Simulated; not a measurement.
## SnPt3: the spin part of the Knight shift

Wanted: spin susceptibility and spin part of the Knight shift of SnPt3, from the response to a Zeeman field.

Main program and level: unnamed code; DFT, PBE, plane-wave PAW, default files (PAW set soft_2), collinear spin, scalar-relativistic.

## 1. Starting point

Symmetry: Pm-3m, No. 221, cubic system. The conventional cell has a = 4.000 Å, b = 4.000 Å, c = 4.000 Å, α = 90.00°, β = 90.00°, γ = 90.00°. Pt has 8 Pt at 2.83 Å and 4 Sn at 2.83 Å nearest. Sn has 12 Pt at 2.83 Å nearest. Farther neighbours are not listed.

The cell is an entry of the Crystallography Open Database; it need not be the form that is stable at ambient conditions.

## 2. The crystal in a Zeeman field

A field acting on the spins alone polarises the electrons at the Fermi level, and through exchange the cores. The spin density that this leaves at a nucleus gives the contact field (2μ₀/3) μB ρ_s, and its ratio to B is the isotropic contact shift K; the spin-dipolar anisotropy is not included. The field, 300 T, is far above laboratory fields so that the moment stands clear of numerical noise; it splits the spins by 35 meV, against a smearing of 70 meV. The net moment comes from states near the Fermi level, so the mesh must be dense.

input.yaml reads:

```yaml
crystal:
  lattice:
    - [4.0, 0.0, 0.0]
    - [0.0, 4.0, 0.0]
    - [0.0, 0.0, 4.0]
  atoms:
    - { symbol: Pt, position: [0.5, 0.5, 0.0] }
    - { symbol: Pt, position: [0.5, 0.0, 0.5] }
    - { symbol: Pt, position: [0.0, 0.5, 0.5] }
    - { symbol: Sn, position: [0.0, 0.0, 0.0] }
kpoints:
  mp_grid: { grid: [11, 11, 11] }
scf:
  lower_state_search: "off"
  occupations: { method: fermi_dirac, width: 0.07 }
  convergence: { dr2_threshold: 1.0e-10 }
hamiltonian:
  xc: pbe
output:
  efg: { contact_densities: true }
  forces: false
  dos: { de: 0.02 }
  write_density: true
  write_potential: true
  elf: true
  volumetric_format: npy
magnetization:
  spin_polarized: true
  magnetic_field: 300
```

Command:

```bash
$ dft run input.yaml --threads 4 --pin off --max-ram 8192MiB --backend cpu --events-out ev --progress --plain --runs-dir out
```

Numbers of over 12 decimals in the logs are rounded to 6 here.

The program printed:

```text
[a pick of lines, long numbers rounded; other set-up, energy and force rows are left out]
Functional definition: PBE
Basis set: ecut = 420 eV, 1237 PW (Γ)
Symmetry: 48 space group operations
k-points: 56 of 1331
SCF iter   1: F=—  HF=-43596.054575 eV  |F-HF|=—  |Δ(HF+E_count)|=         —  Δρ=4.37e-2 (↑4.29e-2 ↓4.37e-2)  dr2=5.42e0  dr2_m=1.40e-4  M=0.028 μB ∫|m|=0.028 μB  β_m=1.00  ethr=3.10e-3  ⟨swp⟩=6.0  Hψ=16438  notcnv=0  defer=2
preconditioner: auto → Kerker (q_TF=auto, 2.756 Å⁻¹)  [metal: Δε(μ)=0.005 eV  Ē_g=12.893 eV  σ=0.070 eV  W_gap=0.02  n_scr=26 (ndim 8)  ℏωp=30.8 eV  f_vac=0.000  D(μ)=1.63/eV (n_scr^D=6)]
SCF iter   2: F=—  HF=-43595.171006 eV  |F-HF|=—  |Δ(HF+E_count)|=   8.84e-1  Δρ=2.76e-2 (↑2.74e-2 ↓2.76e-2)  dr2=2.10e0  dr2_m=5.49e-6  M=0.031 μB ∫|m|=0.032 μB  β_m=0.30  ethr=3.10e-3  ⟨swp⟩=2.0  Hψ=6063  notcnv=0  defer=92
SCF iter   3: F=—  HF=-43592.032273 eV  |F-HF|=—  |Δ(HF+E_count)|=    3.14e0  Δρ=4.43e-2 (↑3.86e-2 ↓4.43e-2)  dr2=2.08e-1  dr2_m=9.70e-1  M=3.056 μB ∫|m|=3.057 μB  ethr=3.09e-3  ⟨swp⟩=2.1  Hψ=6892  notcnv=0  defer=92
SCF iter   4: F=—  HF=-43594.298553 eV  |F-HF|=—  |Δ(HF+E_count)|=         —  Δρ=3.51e-2 (↑3.37e-2 ↓3.51e-2)  dr2=4.57e-2  dr2_m=6.68e-1  M=0.351 μB ∫|m|=0.464 μB  β_m=0.30  ethr=3.06e-4  ⟨swp⟩=2.6  Hψ=6811  notcnv=0  defer=132
SCF iter   5: F=—  HF=-43594.459038 eV  |F-HF|=—  |Δ(HF+E_count)|=   1.60e-1  Δρ=2.60e-2 (↑2.51e-2 ↓2.60e-2)  dr2=2.61e-2  dr2_m=3.67e-1  M=0.276 μB ∫|m|=0.376 μB  β_m=0.30  ethr=6.73e-5  ⟨swp⟩=1.0  Hψ=4460  notcnv=0  defer=132
SCF iter   6: F=—  HF=-43594.550266 eV  |F-HF|=—  |Δ(HF+E_count)|=   9.12e-2  Δρ=1.89e-2 (↑1.89e-2 ↓1.82e-2)  dr2=1.03e-3  dr2_m=2.02e-1  M=0.222 μB ∫|m|=0.311 μB  β_m=0.30  ethr=3.84e-5  ⟨swp⟩=2.0  Hψ=7028  notcnv=0  defer=132
SCF iter   7: F=—  HF=-43594.594859 eV  |F-HF|=—  |Δ(HF+E_count)|=   4.46e-2  Δρ=1.41e-2 (↑1.41e-2 ↓1.36e-2)  dr2=4.65e-4  dr2_m=1.12e-1  M=0.182 μB ∫|m|=0.258 μB  β_m=0.30  ethr=1.51e-6  ⟨swp⟩=2.1  Hψ=7827  notcnv=0  defer=132
SCF iter   8: F=—  HF=-43594.619666 eV  |F-HF|=—  |Δ(HF+E_count)|=   2.48e-2  Δρ=1.04e-2 (↑1.04e-2 ↓1.04e-2)  dr2=8.33e-5  dr2_m=6.33e-2  M=0.150 μB ∫|m|=0.214 μB  β_m=0.30  ethr=6.85e-7  ⟨swp⟩=2.0  Hψ=8038  notcnv=0  defer=132
SCF iter   9: F=—  HF=-43594.633401 eV  |F-HF|=—  |Δ(HF+E_count)|=   1.37e-2  Δρ=7.89e-3 (↑7.82e-3 ↓7.89e-3)  dr2=6.73e-5  dr2_m=3.62e-2  M=0.124 μB ∫|m|=0.179 μB  β_m=0.65  ethr=1.22e-7  ⟨swp⟩=2.0  Hψ=8280  notcnv=0  defer=132
SCF iter  10: F=—  HF=-43594.652038 eV  |F-HF|=—  |Δ(HF+E_count)|=   1.86e-2  Δρ=6.02e-4 (↑6.02e-4 ↓5.88e-4)  dr2=5.33e-6  dr2_m=2.07e-4  M=0.035 μB ∫|m|=0.049 μB  β_m=0.82  ethr=9.89e-8  ⟨swp⟩=3.1  Hψ=10054  notcnv=0  defer=132
SCF iter  11: F=—  HF=-43594.652226 eV  |F-HF|=—  |Δ(HF+E_count)|=         —  Δρ=3.85e-4 (↑3.85e-4 ↓3.75e-4)  dr2=1.69e-6  dr2_m=8.46e-5  M=0.022 μB ∫|m|=0.022 μB  β_m=0.82  ethr=7.84e-9  ⟨swp⟩=6.8  Hψ=19562  notcnv=0  defer=38
SCF iter  12: F=—  HF=-43594.652265 eV  |F-HF|=—  |Δ(HF+E_count)|=   3.87e-5  Δρ=1.54e-4 (↑1.51e-4 ↓1.54e-4)  dr2=3.49e-7  dr2_m=1.36e-5  M=0.025 μB ∫|m|=0.025 μB  β_m=0.91  ethr=2.48e-9  ⟨swp⟩=2.0  Hψ=9310  notcnv=0  defer=38
SCF iter  13: F=—  HF=-43594.652273 eV  |F-HF|=—  |Δ(HF+E_count)|=   8.15e-6  Δρ=1.02e-5 (↑1.02e-5 ↓9.16e-6)  dr2=2.90e-8  dr2_m=5.25e-8  M=0.027 μB ∫|m|=0.028 μB  β_m=0.96  ethr=5.14e-10  ⟨swp⟩=2.7  Hψ=8626  notcnv=0  defer=38
SCF iter  14: F=—  HF=-43594.652273 eV  |F-HF|=—  |Δ(HF+E_count)|=   7.14e-8  Δρ=2.03e-6 (↑9.12e-7 ↓2.03e-6)  dr2=2.37e-9  dr2_m=9.45e-10  M=0.027 μB ∫|m|=0.028 μB  β_m=0.93  ethr=4.27e-11  ⟨swp⟩=2.4  Hψ=8755  notcnv=0  defer=38
SCF iter  15: F=—  HF=-43594.652273 eV  |F-HF|=—  |Δ(HF+E_count)|=  2.47e-10  Δρ=3.90e-7 (↑3.47e-7 ↓3.90e-7)  dr2=5.65e-10  dr2_m=2.71e-11  M=0.027 μB ∫|m|=0.028 μB  β_m=0.97  ethr=3.49e-12  ⟨swp⟩=2.0  Hψ=6942  notcnv=0  defer=38
SCF iter  16: F=-43594.652273 eV  HF=-43594.652273 eV  |F-HF|=4.37e-11  |Δ(HF+E_count)|=  1.31e-10  Δρ=1.13e-7 (↑1.03e-7 ↓1.13e-7)  dr2=4.40e-11  dr2_m=2.53e-12  M=0.027 μB ∫|m|=0.028 μB  β_m=0.98  ethr=1.00e-12  ⟨swp⟩=4.2  Hψ=14373  notcnv=0
SCF iter  17: F=-43594.652273 eV  HF=-43594.652273 eV  |F-HF|=0.00e0  |Δ(HF+E_count)|=  1.46e-11  Δρ=3.11e-8 (↑3.11e-8 ↓2.47e-8)  dr2=2.47e-12  dr2_m=1.28e-13  M=0.027 μB ∫|m|=0.028 μB  ethr=1.00e-12  ⟨swp⟩=1.0  Hψ=9511  notcnv=0
SCF converged after 17 iterations
Magnetization: 0.0274 μB (34.0137 up, 33.9863 down)
Absolute magnetization: 0.0280 μB (∫|ρ↑−ρ↓|, with the PAW one-centre terms)
Per-site moments (μB) at R_I (Å): [(0.00904841, 1.166726), (0.00904841, 1.166726), (0.00904841, 1.166726), (0.000127459, 1.166726)]
Free energy (F): -43594.652273 eV
Fermi energy:    21.766173 eV
--- PAW observables at the nuclei: V_zz in 10²¹ V/m², potentials from the cell's mean, atoms counted from 1 ---
  atom   1  Pt V_zz =   -16.025217   η = 0.0000   by run symmetry: allowed
            electrostatic potential = -16127.285025 V   contact ρ = 12084420.705781 e/Å³   contact ρ_s (e/Å³): all electrons -0.108810, valence -0.072881
  atom   2  Pt V_zz =   -16.025217   η = 0.0000   by run symmetry: allowed
            electrostatic potential = -16127.285025 V   contact ρ = 12084420.705781 e/Å³   contact ρ_s (e/Å³): all electrons -0.108810, valence -0.072881
  atom   3  Pt V_zz =   -16.025217   η = 0.0000   by run symmetry: allowed
            electrostatic potential = -16127.285025 V   contact ρ = 12084420.705781 e/Å³   contact ρ_s (e/Å³): all electrons -0.108810, valence -0.072881
  atom   4  Sn V_zz =    -0.000000   η = 0.0000   by run symmetry: forbidden
            electrostatic potential = -8187.289362 V   contact ρ = 1236323.730349 e/Å³   contact ρ_s (e/Å³): all electrons -0.015832, valence -0.015741
--- Band table (eV; the first three rows and the last of 112) ---
  k-point 0 ↑: bands = ["-76.7356", "-76.7105", "-76.7105", "-31.1167", "-31.1167", "-31.1167", "-30.9819", "-30.9819", "-30.9819", "-30.8454", "-30.8454", "-30.8454", "-0.3046", "-0.3046", "-0.2888", "-0.2888", "-0.2888", "9.6905", "14.5465", "15.9421", "15.9421", "16.0317", "16.0317", "16.0317", "19.0768", "19.0768", "19.0768", "20.4622", "20.4622", "20.4622", "20.4632", "20.4632", "21.3059", "21.8562", "21.8562", "21.8562", "24.7147", "28.0051", "28.0051", "29.5116", "29.5116"]
  k-point 1 ↑: bands = ["-76.7352", "-76.7109", "-76.7105", "-31.1138", "-31.1138", "-31.1120", "-30.9827", "-30.9827", "-30.9821", "-30.8507", "-30.8476", "-30.8476", "-0.3033", "-0.3012", "-0.2886", "-0.2876", "-0.2876", "9.7843", "14.6074", "15.8689", "16.0234", "16.0547", "16.0595", "16.0595", "18.8587", "18.8587", "19.0324", "19.9367", "20.4586", "20.5167", "20.5277", "20.5277", "21.2150", "21.8565", "22.0099", "22.0099", "24.9565", "27.7755", "27.9844", "29.5862", "29.5862"]
  k-point 2 ↑: bands = ["-76.7339", "-76.7122", "-76.7105", "-31.1053", "-31.1053", "-31.0982", "-30.9852", "-30.9852", "-30.9827", "-30.8661", "-30.8537", "-30.8537", "-0.2998", "-0.2919", "-0.2880", "-0.2842", "-0.2842", "10.0616", "14.7546", "15.6342", "16.1196", "16.1335", "16.1335", "16.2613", "18.4763", "18.4763", "18.9111", "19.1755", "20.2921", "20.3874", "20.3874", "20.4313", "20.9615", "21.8572", "22.5873", "22.5873", "24.9332", "27.9276", "28.1159", "29.5473", "29.5473"]
  k-point 55 ↓: bands = ["-76.6792", "-76.6787", "-76.6787", "-31.1162", "-31.0720", "-31.0715", "-31.0715", "-30.8535", "-30.8535", "-30.8528", "-30.7944", "-30.7944", "-0.2690", "-0.2690", "-0.2689", "-0.2094", "-0.2094", "12.1410", "15.2848", "15.4193", "15.4193", "17.7130", "17.7130", "17.8216", "17.8942", "18.1037", "18.1037", "19.1984", "19.1984", "19.2663", "19.7184", "19.7184", "20.8569", "21.4457", "21.4700", "21.4700", "22.8604", "25.4377", "25.4377", "25.8163", "34.0933"]
```

Run time: 10 s. Hardware: 4 threads of Arm Neoverse V1, shared host; peak memory 0.59 GiB; 39 s of CPU time.

The moment is 0.0274 μB a cell, a spin susceptibility of 12.7 × 10⁻⁶ emu per mole of atoms. With 7.769 T for 1 e/Å³:

| site | nucleus | contact shift (ppm) | from valence states | rest (mostly cores) |
| --- | --- | --- | --- | --- |
| Pt | 195Pt | -2820 | -1890 | -930 |
| Sn | 119Sn | -410 | -408 | -2.3 |

The split depends on the files: semicore shells that they treat as valence count in the first part.

## 3. Is the response linear?

The shift is a ratio that holds only while the moment grows in step with the field, so the field is doubled.

Edit input.yaml of step 2 so:

```diff
@@ -21,9 +21,4 @@
   forces: false
-  dos: { de: 0.02 }
-  write_density: true
-  write_potential: true
-  elf: true
-  volumetric_format: npy
 magnetization:
   spin_polarized: true
-  magnetic_field: 300
+  magnetic_field: 600
```

The program printed:

```text
[a pick of lines, long numbers rounded; other set-up, energy and force rows are left out]
[...]
Basis set: ecut = 420 eV, 1237 PW (Γ)
Symmetry: 48 space group operations
k-points: 56 of 1331
[...]
SCF converged after 17 iterations
Magnetization: 0.0543 μB (34.0271 up, 33.9729 down)
Absolute magnetization: 0.0555 μB (∫|ρ↑−ρ↓|, with the PAW one-centre terms)
Per-site moments (μB) at R_I (Å): [(0.017927, 1.166726), (0.017927, 1.166726), (0.017927, 1.166726), (0.000272972, 1.166726)]
Free energy (F): -43594.652983 eV
Fermi energy:    21.768352 eV
[...]
atom   1  Pt V_zz =   -16.009367   η = 0.0000   by run symmetry: allowed
[...]
atom   2  Pt V_zz =   -16.009367   η = 0.0000   by run symmetry: allowed
[...]
atom   3  Pt V_zz =   -16.009367   η = 0.0000   by run symmetry: allowed
[...]
atom   4  Sn V_zz =    +0.000000   η = 0.0000   by run symmetry: forbidden
[...]
```

Wall time 9.7 s (4 threads); peak memory 0.57 GiB.

The moment goes from 0.0274 to 0.0543 μB, a factor of 1.98, and the shift of Pt from -2820 to -2790 ppm. The response is linear on all sites, to 3 % of the larger of shift and valence part or 3 ppm; the largest move is +29 ppm, on Pt.

## 4. How settled the numbers are

Each row names what differs in the settings from the first run, the PAW files staying the same unless named (PBE, default files (PAW set soft_2), mesh 11×11×11, fermi dirac smearing of 0.07 eV, cutoff 420 eV, 300 T). Shifts in ppm; times on 4 threads of Arm Neoverse V1, shared host.

| run | time | χ_s (10⁻⁶ emu/mol) | Pt | Sn |
| --- | --- | --- | --- | --- |
| first run | 10 s | 12.7 | -2820 | -410 |
| volume × 0.960 | 9.2 s | 12.6 | -2770 | -395 |
| fermi dirac 0.1 eV | 9.7 s | 12.1 | -2580 | -362 |
| PBEsol | 9.3 s | 12.7 | -2590 | -433 |

## 5. Results

```yaml
195pt_contact_shift: -2820 ppm
119sn_contact_shift: -410 ppm
spin_susceptibility: 12.7 × 10⁻⁶ emu per mole of atoms
```

The spin part of the Knight shift is -2820 ppm on Pt and -410 ppm on Sn in the first run. For its size, with shifts under 60 ppm counted as 60, Sn moves most with the settings. Widening the smearing to 0.1 eV changes the shift of Sn by +48 ppm. No row of the table has a finer mesh on this cell, so the value may still hold a sampling error. Another functional changes the shift of Sn by -23 ppm (PBEsol). Over the rows of this table on the first cell the shift spans -2820 to -2580 ppm on Pt and -433 to -362 ppm on Sn. 1 further run of this session (failed, refused or on trial settings) is not shown. The orbital shift is left out; on d- and f-block metals such as Pt it can be large. Spin-orbit coupling is missing.

[Logs are printed without paths, hosts, clocks, repeated set-up lines and the standing remarks that a program may print on its own settings, such as how far it seeks lower states.]

[Hosts, paths, dates, database ids (printed as entryN), source tags and the programs' standing remarks are cut or masked in the printed files.]
